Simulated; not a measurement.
# ZnCdSe2: band edges against volume, part 2 of 3

Wanted: the band edges of ZnCdSe2 over a range of volumes. The cell was relaxed beforehand at this level; its volume lies 5.9 % under that of the starting entry.

DFT PBEsol, scalar-relativistic, plane waves, PAW.

So far, gap on the ground-state mesh (eV): step 2 (tight relaxation) 0.629; step 5 (curvature at the band edges, V/V0 1.06) 0.505; step 8 (curvature at the band edges, V/V0 1.03) 0.566.

**10. Bands over the whole zone, V/V0 0.97**

input.yaml reads:

```yaml
crystal:
  lattice:
    - [2.0421461457, 1.1790336269, 6.7525889447]
    - [-2.0421461457, 1.1790336269, 6.7525889447]
    - [0.0, -2.3580672539, 6.7525889447]
  atoms:
    - { symbol: Zn, position: [0.5008123689, 0.5008123689, 0.5008123689] }
    - { symbol: Cd, position: [0.9977267001, 0.9977267001, 0.9977267001] }
    - { symbol: Se, position: [0.8696570317, 0.8696570317, 0.8696570317] }
    - { symbol: Se, position: [0.3818038992, 0.3818038992, 0.3818038992] }
kpoints:
  mp_grid: { grid: [12, 12, 12] }
  band_path:
    path:
      - [[0.0, 0.0, 0.0], [-0.5, -0.5, -0.5], [-0.5, -0.1869912, -0.8130088]]
      - [[-0.1869912, 0.1869912, -0.5], [0.0, 0.0, -0.5], [0.0, 0.0, 0.0], [0.0, 0.3434956, -0.3434956]]
      - [[-0.3434956, 0.0, -0.6565044], [-0.5, 0.0, -0.5], [0.0, 0.0, 0.0]]
    npoints: 8
hamiltonian:
  xc: pbesol
scf:
  occupations: { method: gaussian, width: 0.01 }
  n_extra_bands: 10
output:
  eigenvalues: true
  boltztrap: { nscf_kmesh: [12, 12, 12] }
checkpoint:
  read: start.run
  write: ck
  compress: false
  write_wavefunctions: false
  write_every: 100000
```

Started as:

```sh
> dft run input.yaml --threads 4 --pin off --max-ram 8192MiB --backend cpu --events-out ev --progress --plain --runs-dir out
```

The job ended after 21 s (4 threads of Intel Xeon Platinum 8559C (Emerald Rapids), shared host; peak memory 0.87 GiB; 82 s of CPU time).

Electronic bands along the path, in eV, zero at the Fermi level of the run; v1 is the highest filled band, c1 the lowest empty one:

| point | v4 | v3 | v2 | v1 | c1 | c2 | c3 | c4 |
| --- | --- | --- | --- | --- | --- | --- | --- | --- |
| Γ | -1.41 | -0.57 | -0.35 | -0.35 | 0.35 | 2.10 | 5.23 | 5.25 |
| halfway | -1.32 | -1.32 | -0.47 | -0.47 | 1.28 | 2.23 | 4.99 | 5.41 |
| T | -1.21 | -1.21 | -0.62 | -0.62 | 1.66 | 2.49 | 4.88 | 5.56 |
| halfway | -2.48 | -2.27 | -1.69 | -1.37 | 3.11 | 3.58 | 4.19 | 4.60 |
| H2 | -3.48 | -3.08 | -2.14 | -2.03 | 3.29 | 3.48 | 5.00 | 5.50 |
| jump to H0 | -3.48 | -3.08 | -2.14 | -2.03 | 3.29 | 3.48 | 5.00 | 5.50 |
| halfway | -3.35 | -3.07 | -2.37 | -2.00 | 4.12 | 4.19 | 4.63 | 5.04 |
| L | -2.94 | -2.81 | -2.31 | -1.67 | 2.81 | 3.64 | 4.56 | 5.10 |
| halfway | -2.80 | -1.90 | -1.20 | -1.06 | 2.50 | 3.42 | 4.46 | 5.39 |
| Γ | -1.41 | -0.57 | -0.35 | -0.35 | 0.35 | 2.10 | 5.23 | 5.25 |
| halfway | -3.10 | -2.43 | -1.80 | -0.85 | 2.78 | 4.24 | 4.80 | 5.11 |
| S0 | -3.59 | -3.03 | -2.23 | -2.01 | 3.17 | 4.03 | 4.66 | 5.48 |
| jump to S2 | -3.59 | -3.03 | -2.23 | -2.01 | 3.17 | 4.03 | 4.66 | 5.48 |
| halfway | -3.18 | -2.48 | -2.00 | -1.58 | 2.64 | 2.84 | 3.88 | 5.19 |
| F | -2.67 | -2.63 | -1.38 | -1.19 | 1.86 | 2.39 | 3.07 | 5.86 |
| halfway | -2.74 | -2.09 | -0.96 | -0.80 | 1.95 | 3.26 | 4.84 | 5.65 |
| Γ | -1.41 | -0.57 | -0.35 | -0.35 | 0.35 | 2.10 | 5.23 | 5.25 |

On this path the gap is direct, 0.69 eV, with the valence top at Γ and the conduction bottom at Γ.

**11. Curvature at the band edges, V/V0 0.97**

input.yaml, the sections that differ from step 10:

```yaml
kpoints:
  mp_grid: { grid: [12, 12, 12] }
output:
  eigenvalues: true
  eigenstates:
    kpoints:
      - [0.0, 0.0, 0.0]
      - [0.002600141, -0.002600141, 0.0]
      - [0.001501192, 0.001501192, -0.003002384]
      - [0.008597663, 0.008597663, 0.008597663]
      - [0.002900081, -0.000777074, -0.002123006]
      - [0.000777074, -0.002900081, 0.002123006]
      - [0.007918043, 0.004240889, 0.006079466]
      - [-0.004240889, -0.007918043, -0.006079466]
      [... 98 more points cut here ...]
# crystal, hamiltonian, scf, checkpoint: as in step 10
```

Wall time 16 s (4 threads); peak memory 0.87 GiB; 62 s of CPU time.

Principal masses from central differences at 0.008 and 0.03 1/Å; none where several bands meet, where no mass tensor could be fitted or where the gap at the point is too small for a parabola. Band extrema:

| band | point | k1 | k2 | k3 | valleys in the zone | degeneracy | E - E_VBM (eV) | direct gap there (eV) | m1 (m_e) | m2 (m_e) | m3 (m_e) | DOS mass of one valley (m_e) | conductivity mass (m_e) | non-parabolicity (1/eV) |
| --- | --- | --- | --- | --- | --- | --- | --- | --- | --- | --- | --- | --- | --- | --- |
| conduction | Γ | 0 | 0 | 0 | 1 | 1 | 0.6938 | 0.6938 | 0.0688 | 0.0688 | 0.0796 | 0.0722 | 0.0721 | 1.3 |
| valence | Γ | 0 | 0 | 0 | 1 | 2 | 0 | 0.6938 | - | - | - | - | - | - |

At V/V0 = 0.97 the gap is 0.69 eV, from Γ to Γ, against 0.57 eV (Γ to Γ) at 1.03.

**12. Another volume, V/V0 0.94**

The cell differs from the one that the last finished run ended in (a 7.152 → 7.068 Å, b 7.152 → 7.068 Å, c 7.152 → 7.068 Å).

input.yaml reads:

```yaml
crystal:
  lattice:
    - [2.0225059211, 1.167694338, 6.6714535618]
    - [-2.0225059211, 1.167694338, 6.6714535618]
    - [0.0, -2.335388676, 6.6714535617]
  atoms:
    - { symbol: Zn, position: [0.5005948249, 0.5005948249, 0.5005948249] }
    - { symbol: Cd, position: [0.9981002981, 0.9981002981, 0.9981002981] }
    - { symbol: Se, position: [0.8697771916, 0.8697771916, 0.8697771916] }
    - { symbol: Se, position: [0.3815276853, 0.3815276853, 0.3815276853] }
kpoints:
  mp_grid: { grid: [12, 12, 12] }
hamiltonian:
  xc: pbesol
scf:
  occupations: { method: gaussian, width: 0.02 }
output:
  forces: true
  stress: true
  eigenvalues: true
relax:
  adjacent_minimum: "off"
  f_tol: 0.001
  max_steps: 60
  cell: { stress_tol: 0.02, fix: [volume] }
```

Wall time 68 s (4 threads); peak memory 0.91 GiB; 4.4 min of CPU time.

Relaxation path:

| step | energy less that of the first step (eV) | largest force component (eV/Å) | pressure (GPa) | volume (Å³) |
| --- | --- | --- | --- | --- |
| 1 | 0.0000 | 0.0929 | 4.14 | 94.53 |
| 2 | -0.0018 | 0.0224 | 4.05 | 94.53 |
| 3 | -0.0019 | 0.0030 | 4.03 | 94.53 |
| 4 | -0.0019 | 0.0012 | 4.03 | 94.53 |
| 5 | -0.0019 | 0.0002 | 4.03 | 94.53 |
| 6* | -0.0019 | 0.0003 | 4.03 | 94.53 |

Relaxation steps marked * repeat the geometry before them on a plane-wave basis chosen anew for their cell, so energy and pressure can jump there.

Forces are held to the 6 operations that the run works with; a distortion that breaks them can't arise in this run.

| conventional cell, symmetrised | before | after | change |
| --- | --- | --- | --- |
| a (Å) | 4.045 | 4.038 | -0.2 % |
| b (Å) | 4.045 | 4.038 | -0.2 % |
| c (Å) | 20.014 | 20.085 | +0.4 % |
| volume (Å³/atom) | 23.63 | 23.63 | +0.0 % |

The atoms that moved most (Å, as changes of fractional coordinates times the final cell):

| atom | dx | dy | dz | length |
| --- | --- | --- | --- | --- |
| Cd2 | 0.000 | 0.000 | -0.016 | 0.016 |
| Se4 | 0.000 | 0.000 | 0.012 | 0.012 |
| Zn1 | 0.000 | 0.000 | 0.009 | 0.009 |

Final coordinates:

```cif
data_structure
_symmetry_space_group_name_H-M 'P 1'
_symmetry_Int_Tables_number 1
_cell_length_a 7.0892
_cell_length_b 7.0892
_cell_length_c 7.0892
_cell_angle_alpha 33.093
_cell_angle_beta 33.093
_cell_angle_gamma 33.093
_cell_volume 94.53
loop_
_atom_site_label
_atom_site_type_symbol
_atom_site_fract_x
_atom_site_fract_y
_atom_site_fract_z
_atom_site_occupancy
Zn1 Zn 0.50103 0.50103 0.50103 1
Cd2 Cd 0.99732 0.99732 0.99732 1
Se3 Se 0.86954 0.86954 0.86954 1
Se4 Se 0.38212 0.38212 0.38212 1
```

The relaxation ends with a largest force component of 2.6e-4 eV/Å.

**13. Band mesh and path, V/V0 0.94**

input.yaml reads:

```yaml
crystal:
  lattice:
    - [2.0189569534, 1.1656453404, 6.6949286368]
    - [-2.0189569534, 1.1656453404, 6.6949286368]
    - [0.0, -2.3312906812, 6.6949286367]
  atoms:
    - { symbol: Zn, position: [0.5010270584, 0.5010270584, 0.5010270584] }
    - { symbol: Cd, position: [0.9973170827, 0.9973170827, 0.9973170827] }
    - { symbol: Se, position: [0.8695395554, 0.8695395554, 0.8695395554] }
    - { symbol: Se, position: [0.3821163034, 0.3821163034, 0.3821163034] }
kpoints:
  mp_grid: { grid: [12, 12, 12] }
  band_path:
    path:
      - [[0.0, 0.0, 0.0], [-0.5, -0.5, -0.5], [-0.5, -0.18687589, -0.81312411]]
      - [[-0.18687589, 0.18687589, -0.5], [0.0, 0.0, -0.5], [0.0, 0.0, 0.0], [0.0, 0.34343795, -0.34343795]]
      - [[-0.34343795, 0.0, -0.65656205], [-0.5, 0.0, -0.5], [0.0, 0.0, 0.0]]
    npoints: 8
hamiltonian:
  xc: pbesol
scf:
  occupations: { method: gaussian, width: 0.01 }
  n_extra_bands: 10
output:
  eigenvalues: true
  boltztrap: { nscf_kmesh: [12, 12, 12] }
checkpoint:
  read: start.run
  write: ck
  compress: false
  write_wavefunctions: false
  write_every: 100000
```

The job ended after 20 s (4 threads; peak memory 0.86 GiB; 79 s of CPU time).

Electronic bands along the path, in eV, zero at the Fermi level of the run; v1 is the highest filled band, c1 the lowest empty one:

| point | v4 | v3 | v2 | v1 | c1 | c2 | c3 | c4 |
| --- | --- | --- | --- | --- | --- | --- | --- | --- |
| Γ | -1.51 | -0.63 | -0.38 | -0.38 | 0.38 | 2.12 | 5.15 | 5.19 |
| halfway | -1.42 | -1.42 | -0.51 | -0.51 | 1.30 | 2.25 | 4.93 | 5.34 |
| T | -1.30 | -1.30 | -0.67 | -0.67 | 1.67 | 2.54 | 4.84 | 5.49 |
| halfway | -2.65 | -2.41 | -1.81 | -1.45 | 3.08 | 3.64 | 4.13 | 4.61 |
| H2 | -3.69 | -3.24 | -2.28 | -2.17 | 3.23 | 3.42 | 5.02 | 5.53 |
| jump to H0 | -3.69 | -3.24 | -2.28 | -2.17 | 3.23 | 3.42 | 5.02 | 5.53 |
| halfway | -3.56 | -3.24 | -2.53 | -2.13 | 4.14 | 4.22 | 4.56 | 5.02 |
| L | -3.12 | -2.98 | -2.47 | -1.76 | 2.74 | 3.63 | 4.56 | 5.10 |
| halfway | -2.90 | -2.04 | -1.29 | -1.13 | 2.52 | 3.41 | 4.41 | 5.40 |
| Γ | -1.51 | -0.63 | -0.38 | -0.38 | 0.38 | 2.12 | 5.15 | 5.19 |
| halfway | -3.25 | -2.60 | -1.91 | -0.92 | 2.82 | 4.28 | 4.74 | 5.08 |
| S0 | -3.81 | -3.19 | -2.37 | -2.15 | 3.10 | 4.05 | 4.59 | 5.53 |
| jump to S2 | -3.81 | -3.19 | -2.37 | -2.15 | 3.10 | 4.05 | 4.59 | 5.53 |
| halfway | -3.38 | -2.64 | -2.11 | -1.70 | 2.55 | 2.82 | 3.86 | 5.10 |
| F | -2.84 | -2.80 | -1.48 | -1.27 | 1.83 | 2.28 | 3.02 | 5.80 |
| halfway | -2.88 | -2.23 | -1.04 | -0.86 | 1.95 | 3.23 | 4.85 | 5.66 |
| Γ | -1.51 | -0.63 | -0.38 | -0.38 | 0.38 | 2.12 | 5.15 | 5.19 |

On this path the gap is direct, 0.76 eV, with the valence top at Γ and the conduction bottom at Γ.

**14. Curvature at the band edges, V/V0 0.94**

input.yaml, the sections that differ from step 13:

```yaml
kpoints:
  mp_grid: { grid: [12, 12, 12] }
output:
  eigenvalues: true
  eigenstates:
    kpoints:
      - [0.0, 0.0, 0.0]
      - [0.002570616, -0.002570616, 0.0]
      - [0.001484146, 0.001484146, -0.002968291]
      - [0.008524248, 0.008524248, 0.008524248]
      - [0.002867149, -0.00076825, -0.002098899]
      - [0.00076825, -0.002867149, 0.002098899]
      - [0.007845253, 0.004209854, 0.006027553]
      - [-0.004209854, -0.007845253, -0.006027553]
      [... 98 more points cut here ...]
# crystal, hamiltonian, scf, checkpoint: as in step 13
```

It took 15 s on 4 threads; peak memory 0.85 GiB.

At V/V0 = 0.94 the gap is 0.76 eV, from Γ to Γ, against 0.69 eV (Γ to Γ) at 0.97.

**15. Another volume, V/V0 0.9**

The cell differs from the one that the last finished run ended in (a 7.089 → 6.967 Å, b 7.089 → 6.967 Å, c 7.089 → 6.967 Å).

input.yaml reads:

```yaml
crystal:
  lattice:
    - [1.9934010699, 1.1508906443, 6.5754480759]
    - [-1.9934010699, 1.1508906443, 6.5754480759]
    - [0.0, -2.3017812886, 6.5754480759]
  atoms:
    - { symbol: Zn, position: [0.5005948249, 0.5005948249, 0.5005948249] }
    - { symbol: Cd, position: [0.9981002981, 0.9981002981, 0.9981002981] }
    - { symbol: Se, position: [0.8697771916, 0.8697771916, 0.8697771916] }
    - { symbol: Se, position: [0.3815276853, 0.3815276853, 0.3815276853] }
kpoints:
  mp_grid: { grid: [12, 12, 12] }
hamiltonian:
  xc: pbesol
scf:
  occupations: { method: gaussian, width: 0.02 }
output:
  forces: true
  stress: true
  eigenvalues: true
relax:
  adjacent_minimum: "off"
  f_tol: 0.001
  max_steps: 60
  cell: { stress_tol: 0.02, fix: [volume] }
```

Elapsed: 79 s, on 4 threads; peak memory 0.89 GiB; 5.1 min of CPU time.

The relaxation ends with a largest force component of 2.0e-5 eV/Å.

**16. Bands over the whole zone, V/V0 0.9**

input.yaml reads:

```yaml
crystal:
  lattice:
    - [1.9866444533, 1.1469897099, 6.6202505883]
    - [-1.9866444533, 1.1469897099, 6.6202505883]
    - [0.0, -2.2939794198, 6.6202505883]
  atoms:
    - { symbol: Zn, position: [0.5012753616, 0.5012753616, 0.5012753616] }
    - { symbol: Cd, position: [0.9967022107, 0.9967022107, 0.9967022107] }
    - { symbol: Se, position: [0.8694138933, 0.8694138933, 0.8694138933] }
    - { symbol: Se, position: [0.3826085342, 0.3826085342, 0.3826085342] }
kpoints:
  mp_grid: { grid: [12, 12, 12] }
  band_path:
    path:
      - [[0.0, 0.0, 0.0], [-0.5, -0.5, -0.5], [-0.5, -0.18667813, -0.81332187]]
      - [[-0.18667813, 0.18667813, -0.5], [0.0, 0.0, -0.5], [0.0, 0.0, 0.0], [0.0, 0.34333907, -0.34333907]]
      - [[-0.34333907, 0.0, -0.65666093], [-0.5, 0.0, -0.5], [0.0, 0.0, 0.0]]
    npoints: 8
hamiltonian:
  xc: pbesol
scf:
  occupations: { method: gaussian, width: 0.01 }
  n_extra_bands: 10
output:
  eigenvalues: true
  boltztrap: { nscf_kmesh: [12, 12, 12] }
checkpoint:
  read: start.run
  write: ck
  compress: false
  write_wavefunctions: false
  write_every: 100000
```

Run time: 21 s. Hardware: 4 threads; peak memory 0.81 GiB; 79 s of CPU time.

**17. Effective masses, V/V0 0.9**

input.yaml, the sections that differ from step 16:

```yaml
kpoints:
  mp_grid: { grid: [12, 12, 12] }
output:
  eigenvalues: true
  eigenstates:
    kpoints:
      - [0.0, 0.0, 0.0]
      - [0.002529474, -0.002529474, 0.0]
      - [0.001460393, 0.001460393, -0.002920785]
      - [0.008429165, 0.008429165, 0.008429165]
      - [0.002821262, -0.000755955, -0.002065307]
      - [0.000755955, -0.002821262, 0.002065307]
      - [0.007748928, 0.004171711, 0.00596032]
      - [-0.004171711, -0.007748928, -0.00596032]
      [... 98 more points cut here ...]
# crystal, hamiltonian, scf, checkpoint: as in step 16
```

Wall time 15 s (4 threads); peak memory 0.85 GiB; 59 s of CPU time.

Principal masses from central differences at 0.008 and 0.03 1/Å; none where several bands meet, where no mass tensor could be fitted or where the gap at the point is too small for a parabola. Band extrema:

| band | point | k1 | k2 | k3 | valleys in the zone | degeneracy | E - E_VBM (eV) | direct gap there (eV) | m1 (m_e) | m2 (m_e) | m3 (m_e) | DOS mass of one valley (m_e) | conductivity mass (m_e) | non-parabolicity (1/eV) |
| --- | --- | --- | --- | --- | --- | --- | --- | --- | --- | --- | --- | --- | --- | --- |
| conduction | Γ | 0 | 0 | 0 | 1 | 1 | 0.8534 | 0.8534 | 0.0817 | 0.0817 | 0.0924 | 0.0851 | 0.085 | 1 |
| valence | Γ | 0 | 0 | 0 | 1 | 2 | 0 | 0.8534 | - | - | - | - | - | - |

At V/V0 = 0.9 the gap is 0.85 eV, from Γ to Γ, against 0.76 eV (Γ to Γ) at 0.94.

(Part 2 of 3 ends here.)

[Launcher and loader lines and one remark on files are left out of these logs.]

[Logs are printed without paths, hosts, clocks, repeated set-up lines and the standing remarks that a program may print on its own settings, such as how far it seeks lower states.]

[Hosts, paths, dates, database ids (printed as entryN), source tags and the programs' standing remarks are cut or masked in the printed files.]
